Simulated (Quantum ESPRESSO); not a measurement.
System: SiC, space group F-43m.

```xyz
2
Lattice="0.0000 2.1999 2.1999 2.1999 0.0000 2.1999 2.1999 2.1999 0.0000" Properties=species:S:1:pos:R:3 pbc="T T T"
Si    0.0000    0.0000    0.0000
C     1.1000    1.1000    1.1000
```

Computed with Quantum ESPRESSO 7.5: DFT PBE, scalar-relativistic, plane waves, GBRV ultrasoft pseudopotentials. Run with cutoff 45 Ry, 12×12×12 k-mesh, fixed occupations, response threshold 1.00e-18, field response on, q point (0, 0, 0).

No LO-TO term.

**Question.** What does the calculation give for the vibrational modes at Γ?

2 atoms give 6 modes, of which three are translations at zero and 3 are optical. In the optical mode the centre of mass rests, so C takes the share M(Si)/(M(C) + M(Si)) = 70 % of the kinetic energy. The highest mode in this list at Γ lies at 763.5 cm⁻¹.

No LO-TO term. Modes at Γ, with each element's share of the kinetic energy:

```
mode  frequency (cm⁻¹)          symmetry  Si %  C %
   1               3.1  T_2 G_15 P_4 I+R    70   30
   2               3.1  T_2 G_15 P_4 I+R    70   30
   3               3.1  T_2 G_15 P_4 I+R    70   30
   4             763.5  T_2 G_15 P_4 I+R    30   70
   5             763.5  T_2 G_15 P_4 I+R    30   70
   6             763.5  T_2 G_15 P_4 I+R    30   70
```

Displacements in mode 5 (763.5 cm⁻¹), the largest set to 1:
```
Si1  0.30  0.15  0.43
C2  -0.70 -0.34 -1.00
```

Measured cost of this study's runs, whether or not they are used above (PBE, SiC, cutoff 45 Ry), on shared hosts:

| program | run | atoms | k-mesh | supercell | hardware | runs | wall time |
| --- | --- | --- | --- | --- | --- | --- | --- |
| Quantum ESPRESSO's pw.x | SCF | 2 | 8×8×8 | – | 4 MPI ranks of Arm Neoverse V1 | 1 | 1.7 s |
| Quantum ESPRESSO's pw.x | cell relaxation | 2 | 10×10×10 | – | 4 MPI ranks of Arm Neoverse V1 | 1 | 7.8 s |
| Quantum ESPRESSO's pw.x | SCF | 2 | 12×12×12 | – | 4 MPI ranks of Arm Neoverse V1 | 6 | 2.9 to 3.4 s each |
| Quantum ESPRESSO's ph.x | phonons by linear response | 2 | 12×12×12 | – | 4 MPI ranks of Arm Neoverse V1 | 6 | 24 to 27 s each |
| Quantum ESPRESSO's pw.x | SCF | 54 in the unit cell | 3×3×3 | 3×3×3 | 2 MPI ranks of Arm Neoverse V1 | 7 | 17 to 20 min each |

Each time is that of one step. Some steps read the files of earlier runs, which need not all be listed here.

[Logs are printed without paths, hosts, clocks, repeated set-up lines and the standing remarks that a program may print on its own settings, such as how far it seeks lower states.]

[Hosts, paths, dates, database ids (printed as entryN), source tags and the programs' standing remarks are cut or masked in the printed files.]

[A step with changed settings may run another functional than the one named; its input shows which.]
